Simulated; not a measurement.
# Charge state −3 of V_Ta in LiTaO3 (R3c), part 2 of 2

One charge state (−3) of a vacancy in LiTaO3 (R3c), run in a cell of 80 host atoms with 1 Ta taken out.

Plane-wave PAW DFT, PBEsol; relaxation and single points of a defect supercell at fixed charge in a uniform background.

So far: The structure; Relaxing the atoms, PBEsol.

### 3. Single point

Level of this step: plane-wave PAW DFT, PBEsol; single point of a charged defect supercell on the structure relaxed with PBEsol.

The relaxed structure is kept and the sampling changed to a 2×2×2 shifted mesh. This run also reports how far each state near the gap is spread.

The sampling is now a 2×2×2 shifted mesh.

The input, qm3.point/input.yaml:

```yaml
crystal:
  checkpoint: "../qm3.relax_smeared.run"
  host: checkpoint
total_charge: -3
basis:
  ecutwfc: 420
  xc_grid: 2
hamiltonian:
  xc: pbesol
kpoints:
  mp_grid: { grid: [2, 2, 2], shift: [0.5, 0.5, 0.5] }
scf:
  occupations: { method: fermi_dirac, width: 0.01 }
  max_iter: 80
output:
  forces: true
  eigenvalues: true
  charged_corrections:
    epsilon: [5.06, 5.06, 5.17]
    static_epsilon: [42.66, 42.66, 37.55]
    defect_position: [0.499596, 0.499596, 0.499596]
  eigenstates: { localisation: true }
  populations: true
checkpoint:
  read: "../qm3.relax_smeared.run"
  write: "../qm3.point.run"
  compress: false
  write_wavefunctions: false
  write_every: 100000
```

Run with:

```console
$ dft run input.yaml --threads 4 --pin off --max-ram 14131MiB --backend cpu --events-out ev --progress --plain --runs-dir out
```

Numbers of over 12 decimals in the logs are rounded to 6 here.

Log:

```text
[...]
crystal.checkpoint: the structure is that of <dir>, a `relax` run, at its step 14: its result, under pbesol at a charge of -3 e; 79 atoms read, 0 with a starting moment; crystal.structure_sha256 for this input is
[...]
Crystal: 79 atoms, lattice volume = 840.170 Å³
Basis set: ecut = 420 eV, 16399 PW (Γ), exchange–correlation on 150×150×150 points (8 copies of the dense FFT grid, shifted against one another)
Bands: 346, of which v1, the nominal top of the filled ones, is band 267 counted from 1 (266 counted from 0)
Symmetry: 1 space group operations
[...]
k-points: 4 of 8 (time reversal used)
[...]
Stability of the state it starts from, as read at its close in the unpolarized treatment: not read negative (Ritz values of 1 − χ₀K, real part plus size of imaginary part, from 1.2 to 1.4, by its mixing steps under no symmetry)
[...]
iter 1 solved again at ethr=2.53e-6 eV; its pass at ethr=3.10e-3 eV (dr2=1.35e-2 eV) is discarded
[...]
SCF iter  14: F=-177322.831859 eV  HF=-177322.831859 eV  |F-HF|=4.65e-8  |Δ(HF+E_count)|=   4.05e-9  Δρ=2.40e-6  dr2=5.88e-8  ethr=1.87e-11  ⟨swp⟩=4.0  Hψ=3621  notcnv=0
SCF 1 converged in 14 iterations: F = -177322.831859 eV  dr2 = 5.88e-8
[...]
SCF converged after 14 iterations
Free energy (F): -177322.831859 eV
[...]
Internal energy: -177322.822063 eV  (E = F + TS)
E sigma→0 (E₀):  -177322.826961 eV
Entropy (-TS):   -0.009796 eV (-0.124 meV/atom)
Fermi energy:    7.314019 eV
[...]
--- Forces (eV/Å), atoms counted from 1 ---
  atom   1  Li     0.00073940     0.00121297     0.00044335
  atom   2  Li    -0.00122056    -0.00000911    -0.00814187
  [... 11 atoms left out ...]
  atom  14  O     -0.01263654     0.03174490     0.02662237
  [... 14 atoms left out ...]
  atom  29  O      0.03398508    -0.00421496     0.02558462
  atom  30  Li     0.01068213     0.00247858     0.01325218
  [... 5 atoms left out ...]
  atom  36  O      0.01115161     0.01007914     0.05495237
  [... 11 atoms left out ...]
  atom  48  O     -0.02129261    -0.02657849     0.02789165
  [... 1 atom left out ...]
  atom  50  Li    -0.00727769     0.00748927     0.01180578
  [... 4 atoms left out ...]
  atom  55  O     -0.01305787     0.00394014     0.05578069
  [... 4 atoms left out ...]
  atom  60  Li    -0.00389554    -0.01112572     0.01298789
  [... 6 atoms left out ...]
  atom  67  O      0.00774216    -0.00947318     0.06529199
  [... 12 atoms left out ...]
  max |Σ_I F_I| component: 3.17e-5 eV/Å
[...]
F Makov-Payne    = n/a  (the rows are of the electrons' constant alone; dft place-levels tells what screens the charge)
[...]
--- Band table (eV) ---
[...]
[... further k-points left out ...]
--- Löwdin populations: 79 sites ---
  site symbol       q [e]
     0     Li      2.2913
     1     Li      2.2787
  [... 11 atoms left out ...]
    13      O      6.7219
  [... 14 atoms left out ...]
    28      O      6.7219
    29     Li      2.2800
  [... 5 atoms left out ...]
    35      O      6.6914
  [... 11 atoms left out ...]
    47      O      6.7220
  [... 1 atom left out ...]
    49     Li      2.2799
  [... 4 atoms left out ...]
    54      O      6.6910
  [... 4 atoms left out ...]
    59     Li      2.2801
  [... 6 atoms left out ...]
    66      O      6.6896
  [... 12 atoms left out ...]
  spilling = 0.005516 (of n_electrons = 534.000000)
```

Elapsed: 99 s, on 4 threads of Arm Neoverse V2, shared host; peak memory 5.1 GiB.

Under PBEsol at a 2×2×2 shifted mesh the largest force component on this structure is 0.16 eV/Å, so it isn't at rest in these settings.

States next to the filling edge at the first k-point, on the run's own zero (eigenstates.tsv). The participation number counts the atoms that a state is spread over, of 79; bands count from 0.

```csv
spin,band,energy (eV),occupation,participation,largest share on,share
both,261,7.100,2.00,27.4,O36,0.07
both,262,7.141,2.00,28.3,O38,0.06
both,263,7.161,2.00,20.6,O14,0.12
both,264,7.163,2.00,20.1,O48,0.11
both,265,7.189,2.00,24.6,O48,0.09
both,266,7.307,1.32,11.6,O36,0.16
both,267,7.346,0.08,14.5,O67,0.14
both,268,10.997,0.00,23.1,Ta3,0.11
both,269,11.003,0.00,25.4,Ta3,0.08
both,270,11.143,0.00,21.6,Ta3,0.12
both,271,11.415,0.00,32.7,Ta32,0.06
```

Valence electrons by atom (Löwdin), nearest atoms first, with the excess over far atoms of the same element, which can also hold differences between inequivalent host sites (the log counts sites from 0):

```csv
atom,distance from the centre (Å),electrons,excess
O55,2.15,6.691,-0.065
O67,2.15,6.690,-0.067
O36,2.15,6.691,-0.065
O48,2.25,6.722,-0.034
O29,2.25,6.722,-0.034
O14,2.25,6.722,-0.034
Li2,2.34,2.279,-0.014
Li50,2.70,2.280,-0.013
```

### 4. Summary of results

```yaml
charge: −3
total_moment: none, the run has no spin polarisation
energy_over_the_lowest_state_of_this_charge_uncorrected: 0.39 eV
energy_gained_in_the_first_finished_relaxation_of_this_state_as_set_up: 4.64 eV, from the randomly displaced start
largest_displacement_from_the_ideal_sites: 0.65 Å
atoms_nearest_to_the_centre: O 2.15, O 2.15, O 2.15, O 2.25, O 2.25, O 2.25 Å
states_at_the_filling_edge: filled in part
```

In words: At charge −3 the cell relaxes by 4.64 eV from its start (a figure that depends in part on that start) in its first finished relaxation; after the last one (PBEsol) atoms stand up to 0.65 Å from the ideal sites. Another run of this charge, with another spin or start, lies 0.39 eV lower under PBEsol at a 2×2×2 shifted mesh, so this is not the ground state. The energy fell by 4.636 eV from the randomly displaced start; against the sites as typed, Li2 ends farthest off, by 0.65 Å, once the mean shift is taken out. Under PBEsol at a 2×2×2 shifted mesh, some levels at the filling edge are filled in part, under a smearing of 0.01 eV. Fixed occupations did not converge here, and a width of 0.01 eV did. Limits: PBEsol makes the gap too small and tends to spread out bound carriers; spin–orbit coupling, which can matter with heavy atoms, is left out; force components of up to 0.16 eV/Å remain in a run at the final settings.

[Logs are printed without paths, hosts, clocks, repeated set-up lines and the standing remarks that a program may print on its own settings, such as how far it seeks lower states.]

[Hosts, paths, dates, database ids (printed as entryN), source tags and the programs' standing remarks are cut or masked in the printed files.]

[A defect's name tells the site on which it was built; relaxed atoms can leave that site.]

[For some hosts the program warned that the k-mesh of the response run may be too coarse for force constants and the static dielectric constant; such warnings are not shown here.]
